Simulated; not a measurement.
# Charge state 0 of Y_i (8-fold void) in YOF (R-3m), part 2 of 2

Aim: the structure, spin and electronic states of Y_i (8-fold void) in YOF (R-3m) with charge 0. The model is a cell of 36 host atoms with 1 Y put in.

Plane-wave PAW DFT, PBEsol; relaxation and single points of a defect supercell.

So far: The starting structure; Relaxation, PBEsol.

## Step 2: Relaxation, PBEsol (continued)

Level of this step: plane-wave PAW DFT, PBEsol; relaxation of all atoms of a defect supercell.

The steps of the relaxation:

| step | energy less that of the first step (eV) | largest force component (eV/Å) |
| --- | --- | --- |
| 1 | 0.0000 | 4.6414 |
| 2 | -2.3361 | 0.4728 |
| 3 | -2.4586 | 0.5265 |
| 4 | -2.5521 | 0.1068 |
| 5 | -2.5570 | 0.0396 |
| 6 | -2.5567 | 0.0538 |
| 7 | -2.5579 | 0.0169 |

Relaxation step 6 was tried and not accepted.

The atoms that moved most (Å, from the sites as typed, ahead of the random displacement, the mean shift of all atoms taken out):

| atom | dx | dy | dz | length |
| --- | --- | --- | --- | --- |
| Y7 | 0.154 | 0.084 | 0.108 | 0.206 |
| Y32 | -0.154 | -0.084 | -0.108 | 0.206 |
| Y26 | 0.143 | -0.068 | -0.116 | 0.197 |
| Y13 | -0.144 | 0.068 | 0.116 | 0.197 |
| Y8 | 0.023 | 0.164 | -0.085 | 0.186 |
| Y31 | -0.023 | -0.164 | 0.084 | 0.186 |
| O16 | -0.082 | -0.062 | 0.009 | 0.103 |
| O27 | 0.082 | 0.062 | -0.009 | 0.103 |

The relaxed structure:

```xyz
37
Lattice="-3.7742 6.5371 0.0000 -11.3226 0.0000 0.0000 -1.8871 1.0895 6.2730" Properties=species:S:1:pos:R:3 pbc="T T T"
Y    -1.9264    1.0544    1.3909
Y    -5.6871    3.2442    4.8773
O    -3.7811    2.1765    5.4215
O    -3.7204    2.2237    0.8466
F    -5.6404    3.2912    2.4580
F    -1.9144    1.0890    3.8109
Y    -5.5092    1.1724    1.5128
Y    -9.4142    3.4314    4.7851
O    -7.5549    2.1650    5.4231
O    -7.5469    2.1658    0.8553
F    -9.4531    3.2612    2.4673
F    -5.6232    1.0994    3.8207
Y    -9.5808    1.1563    1.5202
Y   -13.1930    3.2797    4.8913
O   -11.3113    2.1750    5.4320
O   -11.4063    2.1159    0.8593
F   -13.2262    3.2470    2.4983
F    -9.4445    1.0926    3.8654
Y    -3.7518    4.3798    1.3967
Y    -7.5127    6.5697    4.8836
O    -5.7184    5.4004    5.4274
O    -5.6581    5.4473    0.8526
F    -7.5243    6.5351    2.4636
F    -3.7989    4.3329    3.8162
Y    -7.5687    4.3444    1.3826
Y   -11.1809    6.4679    4.7535
O    -9.3557    5.5080    5.4147
O    -9.4504    5.4493    0.8421
F   -11.3176    6.5318    2.4088
F    -7.5353    4.3772    3.7759
Y   -11.3476    4.1925    1.4885
Y   -15.2521    6.4518    4.7611
O   -13.2146    5.4582    5.4188
O   -13.2066    5.4592    0.8507
F   -15.1384    6.5244    2.4532
F   -11.3080    4.3630    3.8058
Y    -7.5501   -0.0011    0.0010
```

The largest force component ends at 0.0169 eV/Å, within the tolerance of 0.02 eV/Å. The energy fell by 2.56 eV, counted from the randomly displaced start.

Neighbours of Y37 at the end:

| atom | distance (Å) |
| --- | --- |
| O28 | 2.324 |
| O15 | 2.324 |
| O34 | 2.329 |
| O10 | 2.329 |
| O9 | 2.329 |
| O33 | 2.330 |
| F29 | 2.408 |
| F18 | 2.409 |

## Step 3: Single point on the relaxed structure

This run also reports how far each state near the gap is spread, and the spin density at the nuclei.

File q0_M1.point/input.yaml:

```yaml
crystal:
  checkpoint: "../q0_M1.relax.run"
  host: checkpoint
basis:
  ecutwfc: 420
  xc_grid: 2
hamiltonian:
  xc: pbesol
kpoints:
  mp_grid: { grid: [1, 1, 1], shift: [0.25, 0.25, 0.25] }
magnetization:
  spin_polarized: true
  initial_magnetization: 1
  spin_locking: { lock_magnetization: hard }
scf:
  occupations: { method: fermi_dirac, width: 0.01 }
  max_iter: 80
output:
  forces: true
  eigenvalues: true
  charged_corrections:
    epsilon: [3.57, 3.57, 3.31]
    static_epsilon: [13.25, 13.25, 12.58]
    defect_position: [0.0, 0.666667, 0.0]
  eigenstates: { localisation: true }
  populations: true
  efg: {}
checkpoint:
  read: "../q0_M1.relax.run"
  write: "../q0_M1.point.run"
  compress: false
  write_wavefunctions: false
  write_every: 100000
```

On the command line:

```console
> dft run input.yaml --threads 2 --pin off --max-ram 3768MiB --backend cpu --events-out ev --progress --plain --runs-dir out
```

Numbers of over 12 decimals in the logs are rounded to 6 here.

The log of the run:

```text
[...]
crystal.checkpoint: the structure is that of <dir>, a `relax` run, at its step 7: its result, under pbesol at a charge of 0 e; 37 atoms read, 0 with a starting moment; crystal.structure_sha256 for this input is
Y: output.efg is read without spin–orbit coupling, which moves field gradients at and beside such atoms by some per cent and up to a factor of two; PAW files take it under magnetization.noncollinear and magnetization.spin_orbit
[...]
Crystal: 37 atoms, lattice volume = 464.305 Å³
Basis set: ecut = 420 eV, 9063 PW (Γ), exchange–correlation on 108×160×90 points (8 copies of the dense FFT grid, shifted against one another)
Bands: 187, of which v1, the nominal top of the filled ones, is band 150 counted from 1 (149 counted from 0)
Symmetry: 1 space group operations
[...]
k-points: 1
[...]
Stability of the state it starts from, as read at its close in the collinear treatment: not read negative (Ritz values of 1 − χ₀K, real part plus size of imaginary part, from 0.39 to 0.49, by its mixing steps under no symmetry); [...]
Starting moments: Σ|m| = 1 μB on 37 of 37 sites; this step starts from the density that it was given
[...]
iter 1 solved again at ethr=1.05e-9 eV; its pass at ethr=3.10e-3 eV (dr2=3.15e-6 eV) is discarded
[...]
SCF iter   6: F=-65743.405525 eV  HF=-65743.405525 eV  |F-HF|=6.11e-10  |Δ(HF+E_count)|=   1.72e-9  Δρ=3.74e-7 (↑2.71e-7 ↓3.74e-7)  dr2=1.29e-9  dr2_m=1.36e-10  M=1.000 μB ∫|m|=1.114 μB  ethr=1.00e-12  ⟨swp⟩=3.0  Hψ=768  notcnv=0
SCF 1 converged in 6 iterations: F = -65743.405525 eV  dr2 = 1.29e-9
[...]
SCF converged after 6 iterations
[...]
Magnetization: 1.0000 μB (150.0000 up, 149.0000 down)
Absolute magnetization: 1.1176 μB (∫|ρ↑−ρ↓|, with the PAW one-centre terms)
[...]
Per-site moments (μB) at R_I (Å): [(0.000621812, 0.904206), (0.00189176, 0.917874), (0.000621015, 0.911964), [... 34 left out ...]
Free energy (F): -65743.405525 eV
[...]
Internal energy: -65743.405170 eV  (E = F + TS)
E sigma→0 (E₀):  -65743.405348 eV
Entropy (-TS):   -0.000354 eV (-0.010 meV/atom)
Fermi energy:    13.476710 (↑ 13.771710, ↓ 13.476710) eV
[...]
--- Forces (eV/Å), atoms counted from 1 ---
  atom   1  Y     -0.00612926    -0.00336820    -0.00341473
  atom   2  Y     -0.00246526    -0.00170594    -0.00332109
  [... 5 atoms left out ...]
  atom   8  Y     -0.01339461     0.01109147     0.00957503
  atom   9  O      0.00071598     0.00386264    -0.00106941
  atom  10  O      0.00688019    -0.00980884    -0.00558435
  [... 4 atoms left out ...]
  atom  15  O     -0.00601082    -0.00888318    -0.00352251
  [... 2 atoms left out ...]
  atom  18  F      0.00043700     0.00314897     0.00574851
  [... 9 atoms left out ...]
  atom  28  O      0.00805598     0.00880301     0.00432856
  atom  29  F      0.00000483    -0.00332681    -0.00541883
  [... 3 atoms left out ...]
  atom  33  O     -0.00578151     0.01223769     0.00477213
  atom  34  O     -0.00114856    -0.00577380     0.00378321
  [... 2 atoms left out ...]
  atom  37  Y     -0.00145082    -0.00279236    -0.01205298
  max |Σ_I F_I| component: 8.88e-6 eV/Å
--- PAW observables at the nuclei: V_zz in 10²¹ V/m², potentials from the cell's mean, atoms counted from 1 ---
  [... 14 lines on atoms farther from the defect left out ...]
  atom   8  Y  V_zz =    -3.952277   η = 0.1438   by run symmetry: allowed
            electrostatic potential = -5717.813852 V   contact ρ = 443143.648268 e/Å³   contact ρ_s (e/Å³): all electrons +0.084546, valence +0.089948
  atom   9  O  V_zz =    -0.682486   η = 0.6222   by run symmetry: allowed
[...]
atom  10  O  V_zz =    -0.673646   η = 0.4041   by run symmetry: allowed
[...]
atom  15  O  V_zz =    -0.540735   η = 0.2071   by run symmetry: allowed
[...]
atom  18  F  V_zz =    +2.685214   η = 0.1267   by run symmetry: allowed
[...]
atom  28  O  V_zz =    -0.543685   η = 0.2015   by run symmetry: allowed
[...]
atom  29  F  V_zz =    +2.686809   η = 0.1293   by run symmetry: allowed
[...]
atom  33  O  V_zz =    -0.672174   η = 0.4042   by run symmetry: allowed
[...]
atom  34  O  V_zz =    -0.682161   η = 0.6268   by run symmetry: allowed
[...]
atom  37  Y  V_zz =   +11.515326   η = 0.1979   by run symmetry: allowed
[...]
--- Band table (eV) ---
[...]
--- Löwdin populations: 37 sites ---
  site symbol       q [e]    m [muB]
     0      Y      9.8653     0.0033
     1      Y      9.8676     0.0088
  [... 5 atoms left out ...]
     7      Y      9.9760     0.0649
     8      O      6.6214    -0.0077
     9      O      6.6272    -0.0063
  [... 4 atoms left out ...]
    14      O      6.6304    -0.0060
  [... 2 atoms left out ...]
    17      F      7.4091    -0.0007
  [... 9 atoms left out ...]
    27      O      6.6304    -0.0060
    28      F      7.4090    -0.0007
  [... 3 atoms left out ...]
    32      O      6.6273    -0.0063
    33      O      6.6213    -0.0077
  [... 2 atoms left out ...]
    36      Y     10.6454     0.4107
  spilling = 0.002963 (of n_electrons = 299.000000)
```

Wall time 34 s (2 threads of Arm Neoverse V2, shared host); peak memory 1.2 GiB; 65 s of CPU time.

The column dr2 measures how far the density is from self-consistency, as an energy; F and HF (Harris–Foulkes) agree once it is small.

From eigenstates.tsv, first k-point; energies on the run's zero. The participation number counts the atoms that a state is spread over, of 37; bands count from 0.

| spin | band | energy (eV) | occupation | participation | largest share on | share |
| --- | --- | --- | --- | --- | --- | --- |
| down | 143 | 8.745 | 1.00 | 12.1 | O9 | 0.15 |
| down | 144 | 8.773 | 1.00 | 11.5 | O22 | 0.14 |
| down | 145 | 8.786 | 1.00 | 12.5 | O15 | 0.15 |
| down | 146 | 8.882 | 1.00 | 10.0 | O28 | 0.17 |
| down | 147 | 8.980 | 1.00 | 9.9 | O15 | 0.17 |
| down | 148 | 13.417 | 1.00 | 9.6 | Y37 | 0.25 |
| down | 149 | 13.536 | 0.00 | 9.6 | Y37 | 0.25 |
| down | 150 | 14.308 | 0.00 | 29.6 | Y8 | 0.05 |
| down | 151 | 14.639 | 0.00 | 28.8 | Y1 | 0.06 |
| down | 152 | 14.699 | 0.00 | 29.3 | Y1 | 0.05 |
| down | 153 | 14.736 | 0.00 | 26.1 | Y32 | 0.06 |
| up | 144 | 8.772 | 1.00 | 11.6 | O22 | 0.15 |
| up | 145 | 8.782 | 1.00 | 11.7 | O15 | 0.16 |
| up | 146 | 8.881 | 1.00 | 10.1 | O28 | 0.17 |
| up | 147 | 8.980 | 1.00 | 9.8 | O15 | 0.17 |
| up | 148 | 12.986 | 1.00 | 7.6 | Y37 | 0.29 |
| up | 149 | 13.282 | 1.00 | 9.0 | Y37 | 0.27 |
| up | 150 | 14.261 | 0.00 | 29.6 | Y31 | 0.05 |
| up | 151 | 14.579 | 0.00 | 27.2 | Y26 | 0.07 |
| up | 152 | 14.652 | 0.00 | 29.4 | Y1 | 0.05 |
| up | 153 | 14.677 | 0.00 | 26.0 | Y19 | 0.06 |
| up | 154 | 14.908 | 0.00 | 29.6 | Y8 | 0.05 |

Under PBEsol at one point at (¼, ¼, ¼), the highest filled state is spin down, spread over 10 of 37 atoms, and the lowest empty one, 0.12 eV above it, is spin down, spread over 10 of 37 atoms.

Valence electrons by atom (Löwdin), nearest atoms first, with the excess over far atoms of the same element, which can also hold differences between inequivalent host sites (the log counts sites from 0):

| atom | distance from the centre (Å) | electrons | excess |
| --- | --- | --- | --- |
| Y37 | 0.00 | 10.645 | 0.772 |
| O28 | 2.32 | 6.630 | 0.007 |
| O15 | 2.32 | 6.630 | 0.007 |
| O9 | 2.33 | 6.621 | -0.002 |
| O10 | 2.33 | 6.627 | 0.004 |
| O33 | 2.33 | 6.627 | 0.004 |
| O34 | 2.33 | 6.621 | -0.002 |
| F18 | 2.41 | 7.409 | -0.021 |

The largest moments in the atoms' spheres: Y37 0.17, Y13 0.07, Y26 0.07, Y31 0.02, Y8 0.02, O16 0.01 μB.

Isotropic hyperfine couplings from the contact spin densities (Fermi contact term with core polarisation, no dipolar part), the largest:

| atom | isotope | distance from the centre (Å) | contact spin density (e/Å³) | A (MHz) |
| --- | --- | --- | --- | --- |
| Y37 | 89Y | 0.00 | -0.581 | 18.9 |
| Y13 | 89Y | 2.79 | 0.310 | -10.1 |
| Y26 | 89Y | 2.79 | 0.309 | -10.1 |
| F11 | 19F | 4.38 | 0.00803 | 5.0 |
| F36 | 19F | 4.38 | 0.00802 | 5.0 |
| F35 | 19F | 4.42 | 0.00753 | 4.7 |
| F12 | 19F | 4.42 | 0.00753 | 4.7 |
| O34 | 17O | 2.33 | -0.0323 | 2.9 |
| O9 | 17O | 2.33 | -0.0323 | 2.9 |
| O10 | 17O | 2.33 | -0.0315 | 2.8 |

From the caveats of place-levels on the PBEsol run of this state at one point at (¼, ¼, ¼), each cut to its opening words:

- charge 0 (1 μB): its alignment with the host at atomic sites is doubtful: the mean over the far sites moves by -0.2866 eV from their farther parts to their nearer, more than [...]
- charge 0 (1 μB): its displacements don't fall off away from the defect: farther atoms stand 0.052 Å off the host's places

## Step 4: Outcome

```yaml
charge: 0
total_moment: 1.00 μB, locked in the input
energy_gained_in_the_first_finished_relaxation_of_this_state_as_set_up: 2.56 eV, from the start as set up
largest_displacement_from_the_places_given_at_the_start: 0.21 Å
neighbours_of_y37: O 2.32, O 2.32, O 2.33, O 2.33, O 2.33, O 2.33 Å
highest_filled_state_at_the_first_k_point: spin down, spread over 10 of 37 atoms
lowest_empty_state_at_the_first_k_point: 0.12 eV above it, spin down, spread over 10 of 37 atoms
largest_contact_hyperfine_coupling: 18.9 MHz (89Y, Y37)
```

What this shows: At charge 0 the cell relaxes by 2.56 eV from its start (a figure that depends in part on that start) in its first finished relaxation; after the last one (PBEsol) atoms stand up to 0.21 Å from the places given at the start; at the first k-point the highest filled state is spread over 10 of 37 atoms and the lowest empty one lies 0.12 eV above it. place-levels (PBEsol) holds charge 0 at 1 μB, and puts (+1/0) at 3.98 eV above the valence top, with a gap of 4.95 eV. The energy fell by 2.558 eV from the randomly displaced start; against the sites as typed, Y7 ends farthest off, by 0.21 Å, once the mean shift is taken out. Keep in mind: one k-point off the zone centre stands for the whole zone; the images are only 6.6 Å apart; PBEsol makes the gap too small and tends to spread out bound carriers.

[Logs are printed without paths, hosts, clocks, repeated set-up lines and the standing remarks that a program may print on its own settings, such as how far it seeks lower states.]

[Hosts, paths, dates, database ids (printed as entryN), source tags and the programs' standing remarks are cut or masked in the printed files.]

[A defect's name tells the site on which it was built; relaxed atoms can leave that site.]

[For some hosts the program warned that the k-mesh of the response run may be too coarse for force constants and the static dielectric constant; such warnings are not shown here.]
